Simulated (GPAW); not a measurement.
# Local fields in the dielectric function of Li2O (Fm-3m), part 2 of 2

What do local fields and a kernel do to the response of Li2O (Fm-3m)?

GPAW 26.7.0; PBE and many-body steps on it, plane waves.

So far. Step 4 (ALDA response): The static value is 2.76. Step 5 (RPA response, local-field cutoff (10×10×10 mesh, 32 …): The static value is 2.64.

## 6. RPA response, fewer bands (10×10×10 mesh, 6 bands, screening to 50 eV, broadening 0.2 eV)

Level of this step: linear response, RPA, on PBE, plane waves, PAW (GPAW).

The input, run.py:

```python
import json
import numpy as np
from gpaw.mpi import world
from gpaw.response.df import DielectricFunction

df = DielectricFunction('full.gpw',
    ecut=50,
    nbands=6,
    eta=0.2,
    frequencies={'type': 'nonlinear', 'domega0': 0.05, 'omega2': 10.0},
    intraband=False,
    txt='df.txt')
res = {'optical': {}, 'eels': []}
for d in 'x':
    y0, y = df.get_dielectric_function(direction=d, xc='RPA', filename=None)
    res['optical'][d] = [y0.real, y0.imag, y.real, y.imag]
res['w'] = df.get_frequencies()
for q_c in []:
    res['eels'].append(df.get_eels_spectrum(q_c=q_c, xc='RPA', filename=None))

if world.rank == 0:
    with open('result.json', 'w') as f:
        json.dump(res, f, default=lambda x: x.tolist())
```

Command:

```console
> mpirun -n 4 gpaw python run.py
```

Numbers of over 12 decimals in the logs are rounded to 6 here.

Log:

```text
Using integrator: PointIntegrator
NonLinearFrequencyDescriptor(from 0.000 to 29.124 eV, 265 points)
Nonperiodic BCs:  [False False False]
Using integrator: PointIntegrator
NonLinearFrequencyDescriptor(from 0.000 to 29.124 eV, 265 points)
Nonperiodic BCs:  [False False False]

Calculating chi0 body with:
    Ground state adapter containing:
    Number of spins: 1
    Number of kpoints: 1000
    Number of irreducible kpoints: 47
    Number of completely occupied states: 4
    Number of partially occupied states: 4
    Occupied states memory: 0.48828125 M / cpu

[...]
Ground state adapter containing:
    Number of spins: 1
    Number of kpoints: 1000
    Number of irreducible kpoints: 47
    Number of completely occupied states: 4
    Number of partially occupied states: 4
    Occupied states memory: 0.48828125 M / cpu

    Linear response parametrization:
    Number of frequency points: 265
    Planewave cutoff: 50.0
    Number of bands: 6
    Number of planewaves: 15
    Broadening (eta): 0.2
Integrating chi0 head and wings.

Symmetries of q_c:
    Direct symmetries (Uq -> q): 48
    Indirect symmetries (TUq -> q): 0
In total 48 allowed symmetries.

  [... matrices ...]
47 groups of equivalent kpoints. 95.3% reduction.

Integral kind: spectral function wings
```

Elapsed: 2.8 s, on 4 MPI ranks of Arm Neoverse V2, shared host; peak memory 0.51 GiB; 11 s of CPU time.

Numbers from this step:

```
ε at zero frequency           : 2.211
the same without local fields : 2.260
```

## 7. RPA response, scissors (10×10×10 mesh, 32 bands, screening to 50 eV, broadening 0.2 eV)

Edit run.py of step 6 so:

```diff
@@ -7,3 +7,3 @@
     ecut=50,
-    nbands=6,
+    nbands=32,
     eta=0.2,
@@ -11,2 +11,3 @@
     intraband=False,
+    eshift=1.5,
     txt='df.txt')
```

Command:

```console
> mpirun -n 4 gpaw python run.py
```

Log:

```text
Using integrator: PointIntegrator
NonLinearFrequencyDescriptor(from 0.000 to 77.361 eV, 369 points)
Nonperiodic BCs:  [False False False]
Using integrator: PointIntegrator
NonLinearFrequencyDescriptor(from 0.000 to 77.361 eV, 369 points)
Nonperiodic BCs:  [False False False]

Calculating chi0 body with:
    Ground state adapter containing:
    Number of spins: 1
    Number of kpoints: 1000
    Number of irreducible kpoints: 47
    Number of completely occupied states: 4
    Number of partially occupied states: 4
    Occupied states memory: 0.48828125 M / cpu

[...]
Ground state adapter containing:
    Number of spins: 1
    Number of kpoints: 1000
    Number of irreducible kpoints: 47
    Number of completely occupied states: 4
    Number of partially occupied states: 4
    Occupied states memory: 0.48828125 M / cpu

    Linear response parametrization:
    Number of frequency points: 369
    Planewave cutoff: 50.0
    Number of bands: 32
    Number of planewaves: 15
    Broadening (eta): 0.2
Integrating chi0 head and wings.

Symmetries of q_c:
    Direct symmetries (Uq -> q): 48
    Indirect symmetries (TUq -> q): 0
In total 48 allowed symmetries.

  [... matrices ...]
47 groups of equivalent kpoints. 95.3% reduction.

Integral kind: spectral function wings
```

Elapsed: 3.1 s, on 4 MPI ranks; peak memory 0.52 GiB; 12 s of CPU time.

This step gave:

```
ε at zero frequency           : 2.462
the same without local fields : 2.637
```

The static value is 2.46.

RPA, broadening 0.2 eV. Table of ε₂ by photon energy; read off at these points:

```tsv
photon energy (eV)	xx, no local fields	xx, local fields
0.0	0	0
1.0	0.00555	0.00490
2.0	0.0119	0.0105
3.0	0.0202	0.0178
4.0	0.0328	0.0290
5.0	0.0556	0.0493
6.0	0.114	0.102
7.0	0.600	0.566
8.0	2.31	1.99
8.6	4.32	3.68
9.0	3.71	3.15
10.0	3.49	3.17
11.0	0.846	0.907
12.0	0.887	0.773
13.0	2.12	1.75
14.0	2.79	1.94
14.4	3.50	2.52
15.0	3.17	2.71
16.0	1.99	2.04
17.0	1.22	1.19
18.0	0.808	0.754
19.0	0.786	0.742
20.0	0.813	0.825
21.0	0.656	0.626
22.0	0.424	0.450
23.0	0.304	0.285
24.0	0.225	0.207
25.0	0.309	0.245
26.0	0.277	0.213
27.0	0.454	0.274
28.0	0.571	0.364
29.0	0.679	0.469
30.0	0.810	0.518
30.2	0.862	0.586
31.0	0.337	0.711
32.0	0.209	0.356
33.0	0.172	0.265
34.0	0.165	0.256
35.0	0.120	0.171
36.0	0.0963	0.116
37.0	0.122	0.135
38.0	0.106	0.118
39.0	0.112	0.121
```

## 8. RPA response, more bands than the file holds (10×10×10 mesh, 96 bands, screening to 30 eV, broadening 0.2 eV)

Edit run.py of step 7 so:

```diff
@@ -6,4 +6,4 @@
 df = DielectricFunction('full.gpw',
-    ecut=50,
-    nbands=32,
+    ecut=30,
+    nbands=96,
     eta=0.2,
@@ -11,3 +11,2 @@
     intraband=False,
-    eshift=1.5,
     txt='df.txt')
```

Command:

```console
> mpirun -n 4 gpaw python run.py
```

Log:

```text

--- the script ended with ---
AssertionError: (96, 38)
```

The job ended after 12 s (4 MPI ranks; peak memory 0.55 GiB).

The run stopped with an error after 12 s.

The fault put into this input: more bands than the file holds.

## 9. The runs together

Times are wall times on 4 MPI ranks of Arm Neoverse V2, shared host, good to a factor of about two.

```tsv
run	ε(0)	without local fields	time
RPA response	2.67	2.88	7.8 s
ALDA response	2.76	2.88	4.1 s
RPA response, local-field cutoff (10×10×10 mesh, 32 bands, screening to 100 eV, broadening 0.2 eV)	2.64	2.88	4.5 s
RPA response, fewer bands (10×10×10 mesh, 6 bands, screening to 50 eV, broadening 0.2 eV)	2.21	2.26	2.8 s
RPA response, scissors (10×10×10 mesh, 32 bands, screening to 50 eV, broadening 0.2 eV)	2.46	2.64	3.1 s
```

## 10. Results

```
RPA response                                                                                       : ε(0) 2.67
ALDA response                                                                                      : ε(0) 2.76
RPA response, local-field cutoff (10×10×10 mesh, 32 bands, screening to 100 eV, broadening 0.2 eV) : ε(0) 2.64
RPA response, fewer bands (10×10×10 mesh, 6 bands, screening to 50 eV, broadening 0.2 eV)          : ε(0) 2.21
RPA response, scissors (10×10×10 mesh, 32 bands, screening to 50 eV, broadening 0.2 eV)            : ε(0) 2.46
```

In the optical limit the electronic ε(0) is 2.67, against 2.88 without local fields. ALDA response: ε(0) = 2.76. RPA response, local-field cutoff (10×10×10 mesh, 32 bands, screening to 100 eV, broadening 0.2 eV): ε(0) = 2.64. RPA response, fewer bands (10×10×10 mesh, 6 bands, screening to 50 eV, broadening 0.2 eV): ε(0) = 2.21. RPA response, scissors (10×10×10 mesh, 32 bands, screening to 50 eV, broadening 0.2 eV): ε(0) = 2.46. ε(0) converges slowly with a Γ-centred mesh, and this one is not shown settled. Unless a shift is named, the levels are those of the density functional, and only a kernel with a long-range part can bind an exciton.

[Paths, hosts, dates, memory and timing lines, banners, echoed tables and standing remarks are left out of the program output.]

[Logs are printed without paths, hosts, clocks, repeated set-up lines and the standing remarks that a program may print on its own settings, such as how far it seeks lower states.]

[Runs of the session that timed out or met a known fault of the program may be left out.]

[Hosts, paths, dates, database ids (printed as entryN), source tags and the programs' standing remarks are cut or masked in the printed files.]
